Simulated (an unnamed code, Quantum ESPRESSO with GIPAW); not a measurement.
# Solid-state NMR of BaYF5 by GIPAW

The task is to compute the NMR parameters of BaYF5 site by site.

Method: DFT, PBEsol, plane-wave PAW (pslibrary 1.0.0 recipes), scalar-relativistic, GIPAW; a patched development version of the program, in Quantum ESPRESSO with GIPAW 8.0dev (patched build).

## Step 1: The structure

Symmetry: P4/mmm, No. 123, tetragonal system. Conventional cell: a = 3.907 Å, b = 3.907 Å, c = 6.764 Å, α = 90.00°, β = 90.00°, γ = 90.00°. Nearest to Ba lie 12 F at 2.76 to 2.90 Å. Nearest to Y lie 8 F at 2.32 Å. Nearest to F lie 4 Ba at 2.76 Å. Nearest to F lie 2 Y at 2.32 Å and 2 Ba at 2.90 Å. Farther neighbours and most contacts between anions are not listed.

The cell is a computed entry of the Materials Project; it need not be the form that is stable at ambient conditions.

This structure had its atoms relaxed beforehand (DFT, PBEsol, plane-wave PAW (pslibrary 1.0.0 recipes), Quantum ESPRESSO with GIPAW), starting from the database entry, since shieldings follow bond lengths closely.

## Step 2: Self-consistent run

First the ground state. The response equations take the occupied wavefunctions as exact, so conv_thr is set much tighter than for an energy. No empty states are asked for: the response is solved without them. The mesh has a spacing of 0.47 Å⁻¹ at most. The PAW files were made with ld1.x from the pslibrary 1.0.0 recipes, with GIPAW reconstruction switched on (the recipe of F slightly mended, as the packaged one fails to give a sound file).

The input, scf.in:

```
&control
  calculation = 'scf'
  prefix = 'x'
  outdir = './tmp/'
  pseudo_dir = './'
/
&system
  ibrav = 0
  nat = 7
  ntyp = 3
  ecutwfc = 55
  ecutrho = 330
  nbnd = 28
/
&electrons
  conv_thr = 1.0d-10
  mixing_beta = 0.7
  electron_maxstep = 100
/
ATOMIC_SPECIES
  Ba 137.327 Ba.pbesol-spn-kjpaw_psl.1.0.0-gipaw.UPF
  Y 88.906 Y.pbesol-spn-kjpaw_psl.1.0.0-gipaw.UPF
  F 18.998 F.pbesol-n-kjpaw_psl.1.0.0-gipaw.UPF
CELL_PARAMETERS angstrom
  3.90673800 0.00000000 0.00000000
  0.00000000 3.90673800 0.00000000
  0.00000000 0.00000000 6.76397700
ATOMIC_POSITIONS crystal
  Ba 0.50000000 0.50000000 0.50000000
  Y 0.00000000 0.00000000 0.00000000
  F 0.00000000 0.00000000 0.50000000
  F 0.00000000 0.50000000 0.18375214
  F 0.00000000 0.50000000 0.81624786
  F 0.50000000 0.00000000 0.18375214
  F 0.50000000 0.00000000 0.81624786
K_POINTS automatic
  4 4 2 1 1 1
```

Started as:

```
> mpirun -np 4 pw.x -nk 4 -in scf.in > scf.out
```

Output:

```text
[...]
as large as its charge; the limit is 4.5
     Functions over the limit replaced by smooth ones with the moment of the charge, as mend_augmentation asks: 4
     This moves results (see INPUT_PW). Waves and levels in the save fit builds from 8.0dev_s219 on
     using ibrav=0 with symmetry is DISCOURAGED, use correct ibrav instead

     suboptimal parallelization: some nodes have no k-points

     bravais-lattice index     =            0
     lattice parameter (alat)  =       7.3827  a.u.
     unit-cell volume          =     696.6703 (a.u.)^3
     number of atoms/cell      =            7
     number of atomic types    =            3
     number of electrons       =        56.00
     number of Kohn-Sham states=           28
     kinetic-energy cutoff     =      55.0000  Ry
     charge density cutoff     =     330.0000  Ry
     scf convergence threshold =      1.0E-10
     mixing beta               =       0.7000
     number of iterations used =            8  plain     mixing
     Exchange-correlation= SLA-PW-PSX-PSC
                           (   1   4  10   8   0   0   0)
[...]
Ba               10.00   137.32700     Ba( 1.00)
     Y                11.00    88.90600     Y ( 1.00)
     F                 7.00    18.99800     F ( 1.00)

     16 Sym. Ops., with inversion, found
[...]
number of k points=     3
[...]
Dense  grid:    70561 G-vectors     FFT dimensions: (  45,  45,  75)

     Smooth grid:    38313 G-vectors     FFT dimensions: (  36,  36,  64)

     Check: negative core charge=   -0.000003

     Initial potential from superposition of free atoms

     starting charge      55.9806, renormalised to      56.0000
     Starting wfcs are   38 randomized atomic wfcs

     Self-consistent Calculation

     iteration #  1     ecut=    55.00 Ry     beta= 0.70
     Davidson diagonalization with overlap
     ethr =  1.00E-02,  avg # of iterations =  1.3

     total energy              =   -1002.99218468 Ry
     estimated scf accuracy    <       0.90544712 Ry

     iteration #  2     ecut=    55.00 Ry     beta= 0.70
     Davidson diagonalization with overlap
     ethr =  1.62E-03,  avg # of iterations =  4.3

     total energy              =   -1003.23009586 Ry
     estimated scf accuracy    <       1.14655200 Ry

     iteration #  3     ecut=    55.00 Ry     beta= 0.70
     Davidson diagonalization with overlap
     ethr =  1.62E-03,  avg # of iterations =  2.0

     total energy              =   -1003.43502069 Ry
     estimated scf accuracy    <       0.01037450 Ry

[...]
total energy              =   -1003.44879909 Ry
[...]
iteration # 13     ecut=    55.00 Ry     beta= 0.70
     Davidson diagonalization with overlap
     ethr =  2.18E-11,  avg # of iterations =  3.0

     total energy              =   -1003.44879910 Ry
     estimated scf accuracy    <          4.4E-10 Ry

     iteration # 14     ecut=    55.00 Ry     beta= 0.70
     Davidson diagonalization with overlap
     ethr =  7.90E-13,  avg # of iterations =  4.0

     End of self-consistent calculation
     [one-electron energies left out]

!    total energy              =   -1003.44879910 Ry
     total all-electron energy =    -24028.917518 Ry
     estimated scf accuracy    <          5.0E-11 Ry

     The total energy is the sum of the following terms:
     one-electron contribution =    -122.81400906 Ry
     hartree contribution      =      98.15875696 Ry
     xc contribution           =     -85.44235631 Ry
     ewald contribution        =    -274.06821271 Ry
     one-center paw contrib.   =    -619.28297798 Ry

     convergence has been achieved in  14 iterations
[...]
JOB DONE.
```

Run time: 13 s. Hardware: 4 MPI ranks of Arm Neoverse V2, shared host; peak memory 0.67 GiB; 53 s of CPU time.

It converged in 14 cycles to an estimated accuracy of 5e-11 Ry, on 3 irreducible k-points.

## Step 3: GIPAW: job nmr

A uniform field breaks periodicity, so gipaw.x applies it as a wave of small q and takes the limit. It solves for the first-order states, builds the induced current and gets the field at each nucleus by Biot–Savart; the PAW spheres add what the smooth waves miss near the nuclei. pawproj makes the reconstruction use the PAW data sets' own projectors.

The input, nmr.in:

```
&inputgipaw
  job = 'nmr'
  prefix = 'x'
  tmp_dir = './tmp/'
  restart_mode = 'from_scratch'
  verbosity = 'low'
  q_gipaw = 0.01
  spline_ps = .true.
  conv_threshold = 1.0d-11
  use_nmr_macroscopic_shape = .false.
  pawproj(1) = .true.
  pawproj(2) = .true.
  pawproj(3) = .true.
/
```

Started as:

```
> mpirun -np 4 gipaw.x -in nmr.in > nmr.out
```

Output:

```text
[banner, memory and clock lines left out]
[a note of our patched build left out]

     Parallelizing q-star over 1 images

     IMPORTANT: XC functional enforced from input :
     Exchange-correlation= PBESOL
                           (   1   4  10   8   0   0   0)
     Any further DFT definition will be discarded
     Please, verify this is what you really want

     In Ba.pbesol-spn-kjpaw_psl.1.0.0-gipaw.UPF the largest augmentation function (projectors 4 and 5, L = 2) is 20.3 times
     as large as its charge; the limit is 4.5
     Functions over the limit replaced by smooth ones with the moment of the charge, as in the saved run: 4

     Check: negative core charge=   -0.000003
[...]
projs nearly linearly dependent: l=0  n1,n2= 1, 2  s=  0.99040722
[...]
projs nearly linearly dependent: l=0  n1,n2= 1, 2  s=  0.99281050
[...]
alpha_pv=     78.4660 eV

     spline_ps is .false., expect some extrapolation errors

     q-space interpolation up to    66.00 Rydberg

     GIPAW job: nmr
     NMR macroscopic correction: no
[...]
Computing the magnetic susceptibility     isolve=0    ethr=  0.1000E-10
     Starting from scratch
     k-point #    1 of     3      pool #  1    cpu time:       1.2
[...]
End of magnetic susceptibility calculation

     f-sum rule (1st term):
           -53.8488          0.0000          0.0000
             0.0000        -53.8488          0.0000
             0.0000          0.0000        -53.8268

     f-sum rule (2nd term):
            -1.5732          0.0000          0.0000
             0.0000         -1.5732          0.0000
             0.0000          0.0000         -1.5828

     f-sum rule (should be   -55.4097):
           -55.4220          0.0000          0.0000
             0.0000        -55.4220          0.0000
             0.0000          0.0000        -55.4096

[... susceptibilities left out ...]
     Contributions to the NMR chemical shifts: -------------------------------

     Macroscopic shape contribution in ppm:                    0.00
             0.0000          0.0000          0.0000
             0.0000          0.0000          0.0000
             0.0000          0.0000          0.0000

     Core contribution in ppm:

     Atom  1  Ba  pos: (  0.500000  0.500000  0.865681)  core sigma:        6128.20
     Atom  2  Y   pos: (  0.000000  0.000000  0.000000)  core sigma:        3553.05
     Atom  3  F   pos: (  0.000000  0.000000  0.865681)  core sigma:         305.83
     Atom  4  F   pos: (  0.000000  0.500000  0.318141)  core sigma:         305.83
     Atom  5  F   pos: (  0.000000  0.500000  1.413220)  core sigma:         305.83
     Atom  6  F   pos: (  0.500000  0.000000  0.318141)  core sigma:         305.83
     Atom  7  F   pos: (  0.500000  0.000000  1.413220)  core sigma:         305.83

     Bare contribution in ppm:

     Atom  1  Ba  pos: (  0.500000  0.500000  0.865681)  bare sigma:         106.94
[...]
Atom  2  Y   pos: (  0.000000  0.000000  0.000000)  bare sigma:          80.15
[...]
Atom  3  F   pos: (  0.000000  0.000000  0.865681)  bare sigma:          59.64
[...]
Atom  4  F   pos: (  0.000000  0.500000  0.318141)  bare sigma:          61.71
[...]
Atom  5  F   pos: (  0.000000  0.500000  1.413220)  bare sigma:          61.71
[...]
Atom  6  F   pos: (  0.500000  0.000000  0.318141)  bare sigma:          61.71
[...]
Atom  7  F   pos: (  0.500000  0.000000  1.413220)  bare sigma:          61.71
[...]
Diamagnetic contribution in ppm:

     Atom  1  Ba  pos: (  0.500000  0.500000  0.865681)  dia sigma:         -38.35
[...]
Atom  2  Y   pos: (  0.000000  0.000000  0.000000)  dia sigma:         -28.32
[...]
Atom  3  F   pos: (  0.000000  0.000000  0.865681)  dia sigma:          42.88
[...]
Atom  4  F   pos: (  0.000000  0.500000  0.318141)  dia sigma:          43.10
[...]
Atom  5  F   pos: (  0.000000  0.500000  1.413220)  dia sigma:          43.10
[...]
Atom  6  F   pos: (  0.500000  0.000000  0.318141)  dia sigma:          43.10
[...]
Atom  7  F   pos: (  0.500000  0.000000  1.413220)  dia sigma:          43.10
[...]
Paramagnetic contribution in ppm:

     Atom  1  Ba  pos: (  0.500000  0.500000  0.865681)  para sigma:       -3274.21
[...]
Atom  2  Y   pos: (  0.000000  0.000000  0.000000)  para sigma:       -1836.65
[...]
Atom  3  F   pos: (  0.000000  0.000000  0.865681)  para sigma:          45.35
[...]
Atom  4  F   pos: (  0.000000  0.500000  0.318141)  para sigma:          50.52
[...]
Atom  5  F   pos: (  0.000000  0.500000  1.413220)  para sigma:          50.52
[...]
Atom  6  F   pos: (  0.500000  0.000000  0.318141)  para sigma:          50.52
[...]
Atom  7  F   pos: (  0.500000  0.000000  1.413220)  para sigma:          50.52
[...]
Paramagnetic US occ-occ contribution in ppm:

     Atom  1  Ba  pos: (  0.500000  0.500000  0.865681)  para_oo sigma:          -9.35
[...]
Atom  2  Y   pos: (  0.000000  0.000000  0.000000)  para_oo sigma:          -9.91
[...]
Atom  3  F   pos: (  0.000000  0.000000  0.865681)  para_oo sigma:           1.03
[...]
Atom  4  F   pos: (  0.000000  0.500000  0.318141)  para_oo sigma:           0.40
[...]
Atom  5  F   pos: (  0.000000  0.500000  1.413220)  para_oo sigma:           0.40
[...]
Atom  6  F   pos: (  0.500000  0.000000  0.318141)  para_oo sigma:           0.40
[...]
Atom  7  F   pos: (  0.500000  0.000000  1.413220)  para_oo sigma:           0.40
[...]
Paramagnetic US L_R Q_R contribution in ppm:

     Atom  1  Ba  pos: (  0.500000  0.500000  0.865681)  para_lq sigma:        2404.48
[...]
Atom  2  Y   pos: (  0.000000  0.000000  0.000000)  para_lq sigma:         909.31
[...]
Atom  3  F   pos: (  0.000000  0.000000  0.865681)  para_lq sigma:        -316.46
[...]
Atom  4  F   pos: (  0.000000  0.500000  0.318141)  para_lq sigma:        -311.00
[...]
Atom  5  F   pos: (  0.000000  0.500000  1.413220)  para_lq sigma:        -311.00
[...]
Atom  6  F   pos: (  0.500000  0.000000  0.318141)  para_lq sigma:        -311.00
[...]
Atom  7  F   pos: (  0.500000  0.000000  1.413220)  para_lq sigma:        -311.00
[...]
Total NMR chemical shifts in ppm: ---------------------------------------
     (adopting the Simpson convention for anisotropy and asymmetry)-----------

     Atom  1  Ba  pos: (  0.500000  0.500000  0.865681)  Total sigma:        5317.72
          5376.8494          0.0000         -0.0000
            -0.0000       5376.8494          0.0000
             0.0000         -0.0000       5199.4542

     Ba      1    anisotropy:   -177.40    eta:    0.0000
[...]
Atom  2  Y   pos: (  0.000000  0.000000  0.000000)  Total sigma:        2667.62
          2705.9927         -0.0000         -0.0000
             0.0000       2705.9927          0.0000
            -0.0000          0.0000       2590.8831

     Y       2    anisotropy:   -115.11    eta:    0.0000
[...]
Atom  3  F   pos: (  0.000000  0.000000  0.865681)  Total sigma:         138.27
           196.4993         -0.0000          0.0000
             0.0000        196.4993          0.0000
             0.0000         -0.0000         21.8039

     F       3    anisotropy:   -174.70    eta:    0.0000
[...]
Atom  4  F   pos: (  0.000000  0.500000  0.318141)  Total sigma:         150.54
           114.3722         -0.0000         -0.0000
             0.0000        187.7565          0.0000
             0.0000          0.0000        149.4961

     F       4    anisotropy:     55.82    eta:    0.9438
[...]
Atom  5  F   pos: (  0.000000  0.500000  1.413220)  Total sigma:         150.54
[... its tensor is left out ...]
     Atom  6  F   pos: (  0.500000  0.000000  0.318141)  Total sigma:         150.54
[... its tensor is left out ...]
     Atom  7  F   pos: (  0.500000  0.000000  1.413220)  Total sigma:         150.54
[... its tensor is left out ...]
```

Run time: 43 s. Hardware: 4 MPI ranks; peak memory 0.45 GiB.

[end of part 1 of 2]

[Banner, clock, file and message-heading lines were taken out of the pw.x and gipaw.x logs.]

[Logs are printed without paths, hosts, clocks, repeated set-up lines and the standing remarks that a program may print on its own settings, such as how far it seeks lower states.]

[Hosts, paths, dates, database ids (printed as entryN), source tags and the programs' standing remarks are cut or masked in the printed files.]

[Where no reference line passes its bar on scatter, no shift is given, so a measured shift of this compound may stand uncompared.]
